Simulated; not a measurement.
# Angle-resolved view of monolayer H-WTe2, part 3 of 3

Wanted: the bands by layer, the work function or ionisation potential, and valence spectra of monolayer H-WTe2. Spin–orbit coupling is left out of the bands unless a step names it.

DFT, LDA, plane-wave PAW, default files, scalar-relativistic.

So far, gap on the k-mesh (eV): step 2 (the crystal that the slab is cut from) 0.948.

### 4. Layer-resolved bands, DOS and potential (continued)

From the valence-band maximum. Planar mean, electrostatic potential against z:

z (Å), planar mean, electrostatic potential (eV) and a bar from the least value:
```
      0.0        5.1 ##############################
      0.5        5.1 ##############################
      1.0        5.1 ##############################
      1.5        5.1 ##############################
      2.0        5.1 ##############################
      2.5        5.1 ##############################
      3.0        5.1 ##############################
      3.5        5.1 ##############################
      4.0        5.1 ##############################
      4.5        5.1 ##############################
      5.0        5.0 ##############################
      5.5        4.9 ##############################
      6.0        4.2 ############################
      6.5        1.3 ########################
      7.0       -2.9 ################
      7.5        0.3 ######################
      8.0       -3.6 ###############
      8.5       -5.7 ###########
      9.0      -11.4 ##
      9.5      -12.3 
     10.0       -6.3 ##########
     10.5       -4.3 ##############
     11.0        0.4 ######################
     11.5       -2.4 #################
     12.0        0.3 ######################
     12.5        3.9 ############################
     13.0        4.8 ##############################
     13.5        5.0 ##############################
     14.0        5.1 ##############################
     14.5        5.1 ##############################
     15.0        5.1 ##############################
     15.5        5.1 ##############################
     16.0        5.1 ##############################
     16.5        5.1 ##############################
     17.0        5.1 ##############################
     17.5        5.1 ##############################
     18.0        5.1 ##############################
```

Shapes are the site's partial DOS without matrix elements, which overweights lines from ligand s bands. Intensity, W L-beta5 against emission energy less the core level's binding energy, zero at the valence-band maximum; read off at these points:

emission energy less the core level's binding energy (eV), intensity, W L-beta5 (% of the unpolarised maximum) and a bar:
```
   -14.50        8.1 
   -14.00        9.1 
   -13.50       10.2 #
   -13.00       11.6 #
   -12.50       13.0 ##
   -12.00       14.6 ##
   -11.50       16.1 ###
   -11.00       17.5 ###
   -10.50       18.6 ###
   -10.00       19.7 ####
    -9.50       20.8 ####
    -9.00       22.3 #####
    -8.50       24.2 #####
    -8.00       26.8 ######
    -7.50       30.3 #######
    -7.00       34.7 #########
    -6.50       40.2 ##########
    -6.00       46.8 #############
    -5.50       54.3 ###############
    -5.00       62.3 ##################
    -4.50       70.6 ####################
    -4.00       78.7 #######################
    -3.50       86.2 ##########################
    -3.00       92.7 ############################
    -2.50       97.4 #############################
    -2.00       99.8 ##############################
    -1.85      100.0 ##############################
    -1.50       99.3 ##############################
    -1.00       95.4 #############################
    -0.50       88.4 ##########################
     0.00       78.8 #######################
     0.50       68.1 ####################
     1.00       57.5 ################
```

Window up to 5.5 eV. Shell moments, by row:

```tsv
element	shell	occupied states an atom	centre of occupied part (eV)	rms width of occupied part (eV)	centre up to the window's top (eV)	rms width up to the window's top (eV)
Te	5s	1.817	-10.32	2.643	-9.454	4.211
Te	5p	4.065	-3.03	1.949	-1.293	3.241
W	6s	0.6577	-7.6	4.091	-1.575	6.463
W	6p*	0.2927	-3.019	2.832	3.529	2.873
W	5d	5.277	-2.691	2.511	-0.3559	3.237
```

Shapes are the site's partial DOS without matrix elements, which overweights lines from ligand s bands. Emission peaks, by row:

```tsv
line	energy (eV)	height (%)
W L-beta5	-1.829	100
```

The broadened DOS, unweighted empty DOS by E, zero at the valence-band maximum; read off at these points:

```tsv
E (eV)	broadened DOS, unweighted empty DOS (states/eV/cell)
-0.95	0
-0.75	0
-0.55	0
-0.35	0
-0.15	0
0.05	2.5e-5
0.25	5.3e-4
0.45	0.00548
0.65	0.0319
0.85	0.125
1.05	0.388
1.25	1.03
1.45	2.20
1.65	3.46
1.85	3.98
2.15	3.55
2.35	3.39
2.55	3.02
2.75	2.40
2.95	1.88
3.15	1.62
3.35	1.79
3.55	2.16
3.75	2.60
3.95	2.87
4.15	2.67
4.35	2.24
4.55	1.73
4.75	1.40
4.95	1.38
```

The spectra weight each projected shell by its atomic cross section (Dirac–Hartree–Slater) and angular factor, for unpolarised light with the analyser at 54.7° from the beam. Broadening, on top of any smearing of the DOS itself: a Gaussian of 0.2 eV and a Lorentzian of 0.2 eV plus 0.05 times the binding energy (full widths), Fermi edge at 300 K. Each atom is damped by exp[−depth/(λ cos θ)], θ = 0° from the normal, λ from the universal curve. Curves are cut 10 eV under the photon energy, above any shell that the free atom's threshold puts out of reach, or at the lower edge of the window: 11.2 eV at 21.2 eV, 14.9 eV at 40.8 eV, 14.9 eV at 250 eV, 14.9 eV at 1486.7 eV and 14.9 eV at 5950 eV. A star in tables and legends marks shells that hold the states left over by the projection (1.3 % of the filled ones), a stand-in for orbitals that the files don't project on. Dipole terms alone, which is rough above 3 keV; no background, satellites or final-state effects.

How the area divides among the shells (%):

```tsv
shell	21.2 eV	40.8 eV	250 eV	1486.7 eV	5950 eV
Te 5s	0.2	1.9	33.4	19.0	29.9
Te 5p	28.0	12.3	43.6	31.7	33.6
W 6s	0.0	0.1	1.4	1.0	1.9
W 5d	71.6	85.6	21.1	47.8	34.3
```

Regions along c: top from 10.6 to 15.1 Å, middle from 8.4 to 10.2 Å.

States with weight above 0.08 nearest the zero at K of the zone, within the window kept, -5.9 to 3.9 eV (levels that the program groups as degenerate share a row):

```tsv
E (eV)	weight, total	weight, top	weight, middle
-4.97	1.00	0.28	0.20
-4.74	1.00	0.24	0.30
-4.04	1.00	0.26	0.28
-3.17	1.00	0.25	0.45
-3.05	1.00	0.38	0.07
-1.71	1.00	0.26	0.37
0.00	1.00	0.09	0.77
0.94	1.00	0.02	0.85
2.31	1.00	0.24	0.46
2.91	1.00	0.09	0.73
```

States with weight above 0.08 nearest the zero at Γ of the zone, within the window kept, -5.9 to 3.9 eV (levels that the program groups as degenerate share a row):

```tsv
E (eV)	weight, total	weight, top	weight, middle
-5.52	1.00	0.24	0.48
-1.99	2.00	0.16	1.46
-1.72	1.00	0.32	0.19
-1.01	2.00	0.23	1.13
-0.33	1.00	0.17	0.45
3.11	2.00	0.58	0.53
3.45	2.00	0.62	0.55
```

States with weight above 0.08 nearest the zero at M of the zone, within the window kept, -5.9 to 3.9 eV (levels that the program groups as degenerate share a row):

```tsv
E (eV)	weight, total	weight, top	weight, middle
-4.66	1.00	0.34	0.14
-3.59	1.00	0.22	0.49
-2.54	1.00	0.17	0.44
-1.59	1.00	0.29	0.30
-0.89	1.00	0.14	0.58
-0.60	1.00	0.29	0.23
1.67	1.00	0.04	0.87
2.00	1.00	0.03	0.86
3.04	1.00	0.28	0.33
3.58	1.00	0.21	0.41
```

The largest force component on a free atom is 0.124 eV/Å. The relaxation held a dispersion term that this run leaves out, so the two needn't agree; the term doesn't enter the levels.

### 5. What came out

* ionisation potential: 5.08 eV
* electron affinity (Kohn–Sham): 4.14 eV

The valence top of monolayer H-WTe2 lies 5.08 eV below the vacuum and the lowest empty level 4.14 eV. The gap on the path is direct at K. At 21.2 eV the valence spectrum has its highest listed peaks within 10.8 eV at 0.6 eV (W 5d), 1.5 eV (W 5d), 2.6 eV (W 5d), 3.6 eV (W 5d) and 4.6 eV (W 5d). At 1486.7 eV the valence spectrum has its highest listed peaks within 13 eV at 0.6 eV (W 5d), 1.5 eV (W 5d), 2.6 eV (W 5d), 3.6 eV (mixed, W 5d leading) and 4.6 eV (mixed, Te 5p leading). The shell named is the one with most of the intensity, cross sections included, not always the one with most states there. In the main run, from 1486.7 eV towards hard X-rays the Te 5s share grows by 11 points, as its cross section falls more slowly with photon energy than those of the shells it gains on. The structure comes from a computed Materials Project entry, not from a measurement. This polytype is metastable: WTe2 sheets take the distorted T′ form. The in-plane lattice is the parent's, not this functional's own, and band edges are sensitive to such strain. Spin–orbit coupling is left out, which matters for the heavy atoms here. The affinity uses the Kohn–Sham gap, which is too small, so the true affinity is lower and the true ionisation potential usually higher.

Measured cost of this study's runs, whether or not they are used above (Te2W, cutoff 420 eV), all on 2 threads of Arm Neoverse V2, shared host:

| run | level | atoms | k-mesh | dense mesh | wall time |
| --- | --- | --- | --- | --- | --- |
| SCF, fields at the nuclei and DOS | LDA | 12 | 12×12×1 | 12×12×1 | 67 s |
| relaxation of atoms | LDA+D3(BJ) | 3 | 6×6×1 | – | 6.6 s |
| SCF, states at listed k-points, fields at the nuclei and DOS | LDA | 3 | 12×12×1 | – | 20 s |

[Logs are printed without paths, hosts, clocks, repeated set-up lines and the standing remarks that a program may print on its own settings, such as how far it seeks lower states.]

[Hosts, paths, dates, database ids (printed as entryN), source tags and the programs' standing remarks are cut or masked in the printed files.]

[Maps of the electrostatic potential energy from the program leave out the sawtooth potential of an applied field or a dipole correction, so their vacuum need not be flat; work functions include it.]
